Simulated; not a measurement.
# Meshes and cutoff for the phonons of KI (Pm-3m), part 4 of 4

Wanted: convergence of the phonons of KI (Pm-3m) against cost.

DFT LDA, scalar-relativistic, plane waves, PAW; PAW set soft_1.

So far. Step 11 (Another k mesh, q mesh 2×2×2): The highest optical mode at the zone centre (no LO-TO term) is 88.1 cm⁻¹, +0.0 cm⁻¹ against the base run. Step 12 (Another k mesh, k-mesh 12×12×12, q mesh 2×2×2): The highest optical mode at the zone centre (no LO-TO term) is 88.1 cm⁻¹, +0.0 cm⁻¹ against the base run. The relaxed cell has a = 4.121 Å (conventional setting).

## (16) Another cutoff, cutoff 290 eV, q mesh 2×2×2

The cutoff is set to 290 eV on a small fixed q mesh.

Input file input.yaml:

```yaml
crystal:
  lattice:
    - [4.1212982308, 0.0, 0.0]
    - [0.0, 4.1212982308, 0.0]
    - [0.0, 0.0, 4.1212982308]
  atoms:
    - { symbol: K, position: [0.0, 0.0, 0.0] }
    - { symbol: I, position: [0.5, 0.5, 0.5] }
kpoints:
  mp_grid: { grid: [8, 8, 8] }
hamiltonian:
  xc: lda
  pseudopotentials: { kind: paw, paw: { folder: soft_1 }, xc_functional: pbe }
scf:
  occupations: { method: fixed }
output:
  eigenvalues: true
phonons:
  method: dfpt
  qmesh: [2, 2, 2]
  temperatures: { t_max: 1000, t_step: 50 }
  qpath:
    path:
      - [[0.0, 0.0, 0.0], [0.0, 0.5, 0.0], [0.5, 0.5, 0.0], [0.0, 0.0, 0.0], [0.5, 0.5, 0.5], [0.0, 0.5, 0.0]]
      - [[0.5, 0.5, 0.5], [0.5, 0.5, 0.0]]
    npoints: 10
basis:
  ecutwfc: 290
```

Command:

```console
$ dft run input.yaml --threads 4 --pin off --max-ram 10240MiB --backend cpu --events-out ev --progress --plain --runs-dir out
```

Numbers of over 12 decimals in the logs are rounded to 6 here.

Log:

```text
[...]
Crystal: 2 atoms, lattice volume = 70.001 Å³
Basis set: ecut = 290 eV, 751 PW (Γ), exchange–correlation on 48×48×48 points (8 copies of the dense FFT grid, shifted against one another)
Bands: 17, of which v1, the nominal top of the filled ones, is band 13 counted from 1 (12 counted from 0)
Symmetry: 48 space group operations
k-points: 35 of 512
[...]
SCF iter   1: F=—  HF=-8856.280361 eV  |F-HF|=—  |Δ(HF+E_count)|=         —  Δρ=4.59e-2  dr2=2.98e0  ethr=3.10e-3  ⟨swp⟩=4.2  Hψ=2722  notcnv=0  defer=44
[...]
SCF iter   9: F=-8855.004410 eV  HF=-8855.004410 eV  |F-HF|=7.28e-12  |Δ(HF+E_count)|=  1.35e-10  Δρ=9.09e-8  dr2=3.76e-12  ethr=1.00e-12  ⟨swp⟩=10.0  Hψ=4375  notcnv=0
SCF 1 converged in 9 iterations: F = -8855.004410 eV  dr2 = 3.76e-12
[...]
k-points: 75 of 512 (irreducible under 8 space group operations, time reversal used)
[...]
SCF iter   3: F=-8855.004410 eV  HF=-8855.004410 eV  |F-HF|=1.82e-11  |Δ(HF+E_count)|=  1.46e-11  Δρ=1.67e-7  dr2=1.83e-11  ethr=1.00e-12  ⟨swp⟩=1.0  Hψ=2859  notcnv=0
SCF 2 converged in 3 iterations: F = -8855.004410 eV  dr2 = 1.83e-11
[...]
SCF converged after 9 iterations
Free energy (F): -8855.004410 eV
[...]
Internal energy: -8855.004410 eV  (E = F + TS)
E sigma→0 (E₀):  -8855.004410 eV
Fermi energy:    4.894560 eV
[...]
--- Band table (eV; the first three rows and the last of 35) ---
  k-point 0: bands = [... 9 lower, -6.7337, 4.4595, 4.4595, 4.4595, 8.2168, 9.1907, 9.1907, 13.2963]
  k-point 1: bands = [... 9 lower, -6.6459, 3.9392, 4.4645, 4.4645, 8.6150, 9.3125, 9.6924, 13.2221]
  k-point 2: bands = [... 9 lower, -6.4547, 3.0228, 4.4803, 4.4803, 9.2910, 9.6676, 10.9308, 13.1485]
  k-point 34: bands = [... 9 lower, -6.0149, 2.8112, 2.8112, 2.8112, 10.4075, 10.4075, 10.4075, 14.0338]
[...]
ASR residual: 5.679e-5 → 0.000e0 eV/Å²; symmetrization residual: 1.390e-5 eV/Å²
  ASR residual per site (eV/Å²): 4.37e-5 5.68e-5
  Γ frequencies (cm⁻¹): 0.00 0.00 0.00 90.63 90.63 90.63
[...]
ε∞ (high-frequency dielectric tensor):
        3.569600    -0.000000     0.000000
        0.000000     3.569600     0.000000
       -0.000000     0.000000     3.569600
[...]
Born effective charges Z* (e; rows j = field, columns β = displacement):
    site 0:
         1.22532    0.00000   -0.00000
        -0.00000    1.22532    0.00000
         0.00000    0.00000    1.22532
    site 1:
        -1.22532   -0.00000    0.00000
         0.00000   -1.22532    0.00000
         0.00000    0.00000   -1.22532
  Z* charge neutrality: 8.789e-6 e pre-enforcement
[...]
optical modes at Γ without the LO–TO term, one row a degenerate level:
      ω (cm⁻¹)  modes    IR ((D/Å)²/amu)
         90.63      3             3.4767
  optical modes at Γ + LO–TO along q̂ = [1.0000, 0.0000, 0.0000]:
      ω (cm⁻¹)  modes    IR ((D/Å)²/amu)
         90.63      2             2.3178
        134.55      1             1.1589
  optical modes at Γ + LO–TO along q̂ = [0.0000, 1.0000, 0.0000]:
      ω (cm⁻¹)  modes    IR ((D/Å)²/amu)
         90.63      2             2.3178
        134.55      1             1.1589
  optical modes at Γ + LO–TO along q̂ = [0.0000, 0.0000, 1.0000]:
      ω (cm⁻¹)  modes    IR ((D/Å)²/amu)
         90.63      2             2.3178
        134.55      1             1.1589
--- Phonons (arbitrary-q DFPT): 4 irreducible q on the 2×2×2 mesh ---
[...]
interpolated dispersion: 63 rows × 6 modes
[...]
```

Elapsed: 14 s, on 4 threads of Intel Xeon Platinum 8488C (Sapphire Rapids), shared host; peak memory 0.61 GiB.

The run finished; it serves as a test, and its numbers are not taken as the result.

## (17) Another cutoff, cutoff 360 eV, q mesh 2×2×2

The cutoff is set to 360 eV on a small fixed q mesh.

Changes to input.yaml since step 16:

```diff
@@ -27,2 +27,2 @@
 basis:
-  ecutwfc: 290
+  ecutwfc: 360
```

Log:

```text
[...]
Crystal: 2 atoms, lattice volume = 70.001 Å³
Basis set: ecut = 360 eV, 1045 PW (Γ), exchange–correlation on 54×54×54 points (8 copies of the dense FFT grid, shifted against one another)
Bands: 17, of which v1, the nominal top of the filled ones, is band 13 counted from 1 (12 counted from 0)
Symmetry: 48 space group operations
k-points: 35 of 512
[...]
optical modes at Γ + LO–TO along q̂ = [0.0000, 1.0000, 0.0000]:
      ω (cm⁻¹)  modes    IR ((D/Å)²/amu)
         88.01      2             2.3190
        132.80      1             1.1595
  optical modes at Γ + LO–TO along q̂ = [0.0000, 0.0000, 1.0000]:
      ω (cm⁻¹)  modes    IR ((D/Å)²/amu)
         88.01      2             2.3190
        132.80      1             1.1595
--- Phonons (arbitrary-q DFPT): 4 irreducible q on the 2×2×2 mesh ---
[...]
interpolated dispersion: 63 rows × 6 modes
[...]
[key lines of the parts left out:]
SCF converged after 9 iterations
Free energy (F): -8855.110686 eV
Fermi energy:    4.893742 eV
```

Run time: 20 s. Hardware: 4 threads; peak memory 0.64 GiB.

The highest optical mode at the zone centre (no LO-TO term) is 88.0 cm⁻¹, -0.1 cm⁻¹ against the base run.

## (18) Another cutoff, cutoff 550 eV, q mesh 2×2×2

The cutoff is set to 550 eV on a small fixed q mesh.

Changes to input.yaml since step 17:

```diff
@@ -27,2 +27,2 @@
 basis:
-  ecutwfc: 360
+  ecutwfc: 550
```

Log:

```text
[...]
Crystal: 2 atoms, lattice volume = 70.001 Å³
Basis set: ecut = 550 eV, 2103 PW (Γ), exchange–correlation on 64×64×64 points (8 copies of the dense FFT grid, shifted against one another)
Bands: 17, of which v1, the nominal top of the filled ones, is band 13 counted from 1 (12 counted from 0)
Symmetry: 48 space group operations
k-points: 35 of 512
[...]
optical modes at Γ + LO–TO along q̂ = [0.0000, 1.0000, 0.0000]:
      ω (cm⁻¹)  modes    IR ((D/Å)²/amu)
         88.13      2             2.3192
        132.87      1             1.1596
  optical modes at Γ + LO–TO along q̂ = [0.0000, 0.0000, 1.0000]:
      ω (cm⁻¹)  modes    IR ((D/Å)²/amu)
         88.13      2             2.3192
        132.87      1             1.1596
--- Phonons (arbitrary-q DFPT): 4 irreducible q on the 2×2×2 mesh ---
[...]
interpolated dispersion: 63 rows × 6 modes
[...]
[key lines of the parts left out:]
SCF converged after 9 iterations
Free energy (F): -8855.114672 eV
Fermi energy:    4.893613 eV
```

Elapsed: 30 s, on 4 threads; peak memory 0.86 GiB; 1.9 min of CPU time.

The highest optical mode at the zone centre (no LO-TO term) is 88.1 cm⁻¹, +0.0 cm⁻¹ against the base run.

## (19) Outcome

| Quantity | Value |
| --- | --- |
| mean frequency, q mesh 2×2×2 | 75.4 cm⁻¹ |
| mean frequency, q mesh 3×3×3 | 75.6 cm⁻¹ |
| mean frequency, q mesh 6×6×6 | 75.7 cm⁻¹ |
| highest optical mode at the zone centre (no LO-TO term), k-mesh 2×2×2 | 65.3 cm⁻¹ |
| highest optical mode at the zone centre (no LO-TO term), k-mesh 4×4×4 | 87.3 cm⁻¹ |
| highest optical mode at the zone centre (no LO-TO term), k-mesh 6×6×6 | 88.1 cm⁻¹ |
| highest optical mode at the zone centre (no LO-TO term), k-mesh 8×8×8 | 88.1 cm⁻¹ |
| highest optical mode at the zone centre (no LO-TO term), k-mesh 12×12×12 | 88.1 cm⁻¹ |
| highest optical mode at the zone centre (no LO-TO term), cutoff 170 eV | 133 cm⁻¹ |
| highest optical mode at the zone centre (no LO-TO term), cutoff 230 eV | 72.9 cm⁻¹ |
| highest optical mode at the zone centre (no LO-TO term), cutoff 290 eV | 90.6 cm⁻¹ |
| highest optical mode at the zone centre (no LO-TO term), cutoff 360 eV | 88.0 cm⁻¹ |
| highest optical mode at the zone centre (no LO-TO term), cutoff 550 eV | 88.1 cm⁻¹ |

Over the whole q mesh series, coarse runs included, the mean frequency runs from 75.4 to 75.7 cm⁻¹; from 2×2×2 on it stays within 0.3 cm⁻¹ of the finest run (6×6×6), against a tolerance of 1.0. The k mesh changes along this series too, so part of the change is its. Over the whole k mesh series, coarse runs included, the lowest mode on the q mesh (acoustic modes at Γ apart) runs from -74.2 to 28.1 cm⁻¹; from 6×6×6 on all solved modes stay within 0.5 cm⁻¹ of the finest run (12×12×12), against a tolerance of 1.4. Over the whole cutoff series, coarse runs included, the lowest mode on the q mesh (acoustic modes at Γ apart) runs from 13.1 to 54.6 cm⁻¹; from 360 eV on all solved modes stay within 0.1 cm⁻¹ of the finest run (550 eV), against a tolerance of 1.4. All runs share the cell relaxed at the base settings, which is not exactly at rest under another k mesh or cutoff. Spin-orbit coupling is left out, which can matter for the heavy elements here. The PAW files were made for PBE and serve the other functionals too. These are harmonic frequencies at zero temperature: anharmonic shifts, linewidths and thermal expansion are left out.

[Logs are printed without paths, hosts, clocks, repeated set-up lines and the standing remarks that a program may print on its own settings, such as how far it seeks lower states.]

[Hosts, paths, dates, database ids (printed as entryN), source tags and the programs' standing remarks are cut or masked in the printed files.]
